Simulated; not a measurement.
# BP (F-43m):P_B, thermodynamic levels from a 54-atom cell, part 2 of 2

Wanted: the transition levels of a antisite in BP (F-43m), from a cell of 54 host atoms with 1 B taken out and 1 P put in.

Place-levels on r2SCAN runs: charge-transition levels and formation energies with image-charge correction and potential alignment at the atomic sites.

So far. Step 3 (Placing the levels, r2SCAN): Under r2SCAN the gap is 1.41 eV, (+2/+1) 0.61, (+1/0) 1.10, (0/−1) 1.50 (outside the gap) (with band filling), (−1/−2) 1.46 (outside the gap) (with band filling) eV.

## 3. Placing the levels, r2SCAN (continued)

Limit set by the element alone; other compounds of these elements are not counted. Chemical potentials from the elements' reference states: P 0.00 eV, B -0.97 eV. Formation energies (P-rich), with the Fermi level at the valence top and at the conduction bottom (gap 1.41 eV):

```csv
charge,at valence top (eV),at conduction bottom (eV),correction included (eV)
+2,1.24,4.06,1.29
+1,1.85,3.26,0.44
0,2.96,2.96,0.00
−1,4.45,3.04,-0.58
−2,5.91,3.09,-1.26
```

```
Fermi level (eV)  lowest formation energy (eV)
            0.00                          1.24
            0.13                          1.50
            0.26                          1.75
            0.38                          2.01
            0.51                          2.27
            0.64                          2.49
            0.77                          2.62
            0.90                          2.75
            1.02                          2.88
            1.15                          2.96
            1.28                          2.96
            1.41                          2.96
```

## 4. Placing the levels, PBEsol

PBEsol on the same structure is run to see how far the result rests on the functional, though not on the errors that semilocal functionals share.

qm2.pbesol/input.yaml

```yaml
crystal:
  checkpoint: "../qm2.relax.run"
  host: checkpoint
total_charge: -2
basis:
  ecutwfc: 420
  xc_grid: 2
hamiltonian:
  xc: pbesol
kpoints:
  mp_grid: { grid: [2, 2, 2], shift: [0.5, 0.5, 0.5] }
scf:
  occupations: { method: fermi_dirac, width: 0.01 }
  max_iter: 60
output:
  forces: true
  eigenvalues: true
  charged_corrections:
    epsilon: 9.31
    static_epsilon: 9.42
    defect_position: [0.666667, 0.333333, 0.666667]
  eigenstates: { localisation: true }
  populations: true
checkpoint:
  write: "../qm2.pbesol.run"
  compress: false
  write_wavefunctions: false
  write_every: 100000
```

Wall time 30 s (4 threads of Arm Neoverse V1, shared host); peak memory 2.1 GiB.

levels.pbesol.yaml

```yaml
host:
  run: host.pbesol.run
states: [qm2.pbesol.run, qm1_M1.pbesol.run, q0.pbesol.run, qp1_M1.pbesol.run, qp2.pbesol.run, qm2_M2.pbesol.run, q0_M2.pbesol.run]
geometry_from:
  qm2.pbesol.run: qm2.relax.run
  qm1_M1.pbesol.run: qm1_M1.relax.run
  q0.pbesol.run: q0.relax.run
  qp1_M1.pbesol.run: qp1_M1.relax.run
  qp2.pbesol.run: qp2.relax.run
  qm2_M2.pbesol.run: qm2_M2.relax.run
  q0_M2.pbesol.run: q0_M2.relax.run
  host.pbesol.run: host.relax.run
chemical_potentials:
  B:
    energy: -152.668189
    dataset: "<sha256 of the dataset>"
  P:
    energy: -740.035931
    dataset: <sha256 of the dataset>
```

Command:

```bash
dft place-levels levels.pbesol.yaml -- --threads 4 --pin off --max-ram 7536MiB
```

Numbers of over 12 decimals in the logs are rounded to 6 here.

The log of the run:

```text
(+2/+1) 0.354 eV above the valence edge, 0.773 eV under the conduction edge
(+1/0) 0.809 eV above the valence edge, 0.319 eV under the conduction edge
[...]
formation energy of charge +2: +2.064 eV with the Fermi level at the valence edge
formation energy of charge +1: +2.418 eV with the Fermi level at the valence edge
formation energy of charge 0: +3.228 eV with the Fermi level at the valence edge
formation energy of charge -1: +4.355 eV with the Fermi level at the valence edge
formation energy of charge -2: +5.483 eV with the Fermi level at the valence edge
  edges by pbesol, gap 1.128 eV; the host is sampled to repeats of 19.25 Å
[... the lines on each state left out ...]
```

It took 0.51 s on 4 threads.

Under PBEsol the gap is 1.13 eV, (+2/+1) 0.35, (+1/0) 0.81, (0/−1) 1.13 (with band filling), (−1/−2) 1.13 (with band filling) eV; the stage before (r2SCAN) gave a gap of 1.41 eV and levels within 0.37 eV of these.

## 5. A changed set-up

A choice is tested by changing it alone.

levels.try0.yaml is levels.point.yaml with these lines changed:

```diff
-epsilon: 9.31
-static_epsilon: 9.42
+epsilon: 12.38
+static_epsilon: 12.53
```

Command:

```bash
dft place-levels levels.try0.yaml -- --threads 4 --pin off --max-ram 7536MiB
```

The log of the run:

```text
(+2/+1) 0.740 eV above the valence edge, 0.668 eV under the conduction edge
(+1/0) 1.144 eV above the valence edge, 0.264 eV under the conduction edge
[...]
formation energy of charge +2: +2.042 eV with the Fermi level at the valence edge
formation energy of charge +1: +2.782 eV with the Fermi level at the valence edge
formation energy of charge 0: +3.926 eV with the Fermi level at the valence edge
formation energy of charge -1: +5.422 eV with the Fermi level at the valence edge
formation energy of charge -2: +6.880 eV with the Fermi level at the valence edge
vertical -2 to 0: no energy, since no alignment is typed
vertical -1 to 0: no energy, since no alignment is typed
vertical +1 to 0: no energy, since no alignment is typed
vertical +2 to 0: no energy, since no alignment is typed
vertical -2 to 0: no energy, since no alignment is typed
  edges by r2scan, gap 1.408 eV; the host is sampled to repeats of 19.25 Å
[... the lines on each state left out ...]
```

It took 0.95 s on 4 threads of Arm Neoverse V1, shared host.

The change: dielectric constants a third too high.

Levels in eV above the valence top; the changed ones are not the defect's:

```csv
,gap (eV),(+2/+1),(+1/0),(0/−1),(−1/−2)
changed,1.41,0.74,1.14,1.50,1.46
as set up,1.41,0.61,1.10,1.50,1.46
```

The largest shift is 0.13 eV, band-filling terms included.

## 6. The ladder

Levels between neighbouring charges, in eV above each run's own valence top:

```csv
,gap (eV),(+2/+1),(+1/0),(0/−1),(−1/−2),CPU time a state at this stage (restarts are quicker than cold starts)
"r2SCAN, 2×2×2 shifted mesh",1.41,0.61,1.10,1.50,1.46,3.2 min
"PBEsol on r2SCAN structures, 2×2×2 shifted mesh",1.13,0.35,0.81,1.13,1.13,3.7 min
```

## 7. Summary of results

| Item | Value |
| --- | --- |
| gap of the host | 1.41 eV (r2SCAN) |
| level (plus 2/plus 1) | 0.61 eV above the valence top |
| level (plus 1/0) | 1.10 eV above the valence top |
| level (0/minus 1) | 1.50 eV above the valence top, past the conduction bottom, not a change between lowest states (2.05 eV above the valence top without the band-filling term) |
| level (minus 1/minus 2) | 1.46 eV above the valence top, past the conduction bottom, not a change between lowest states (2.51 eV above the valence top without the band-filling term) |
| lowest of the charges placed, just above the valence top (0.02 eV) | +2 |
| lowest of the charges placed, just below the conduction bottom (0.02 eV) | 0 |
| lowest formation energy at mid-gap of the charges run, B-rich | 4.50 eV |
| lowest formation energy at mid-gap of the charges run, P-rich | 2.56 eV |

In words: Of the charges placed (−2, −1, 0, +1 and +2), the lowest changes at 0.61 eV (+2/+1) and 1.10 eV (+1/0) above the valence top, in a gap of 1.41 eV. (+2/+1) and (+1/0) lie nearer to a band edge than the share of the finite-size correction in them (0.85 and 0.44 eV), and that correction holds for a localised charge alone. Charges above +2 were not placed, so these runs say nothing of levels that involve them. States placed: +2 at 0 μB; +1 at 1 μB; 0 at 0 μB and 2 μB; −1 at 1 μB; −2 at 0 μB and 2 μB. Other spin states or structures, where not listed, weren't placed. The program finds carriers beyond a band edge of the host and adds a band-filling term at charge −2 (-1.60 eV) and −1 (-0.55 eV); steps to such a charge show no bound level, and a defect level inside a band would be read the same way. The program doubts the alignment of potentials for at least one state, a sign that the cell is small. Limits: r2SCAN makes the gap too small and tends to spread out bound carriers.

[Logs are printed without paths, hosts, clocks, repeated set-up lines and the standing remarks that a program may print on its own settings, such as how far it seeks lower states.]

[Hosts, paths, dates, database ids (printed as entryN), source tags and the programs' standing remarks are cut or masked in the printed files.]

[Where a table of states has a column of steps, it counts the stored structures, which are thinned; the runs took as many ionic steps or more.]

[A defect's name tells the site on which it was built; relaxed atoms can leave that site.]

[For some hosts the program warned that the k-mesh of the response run may be too coarse for force constants and the static dielectric constant; such warnings are not shown here.]
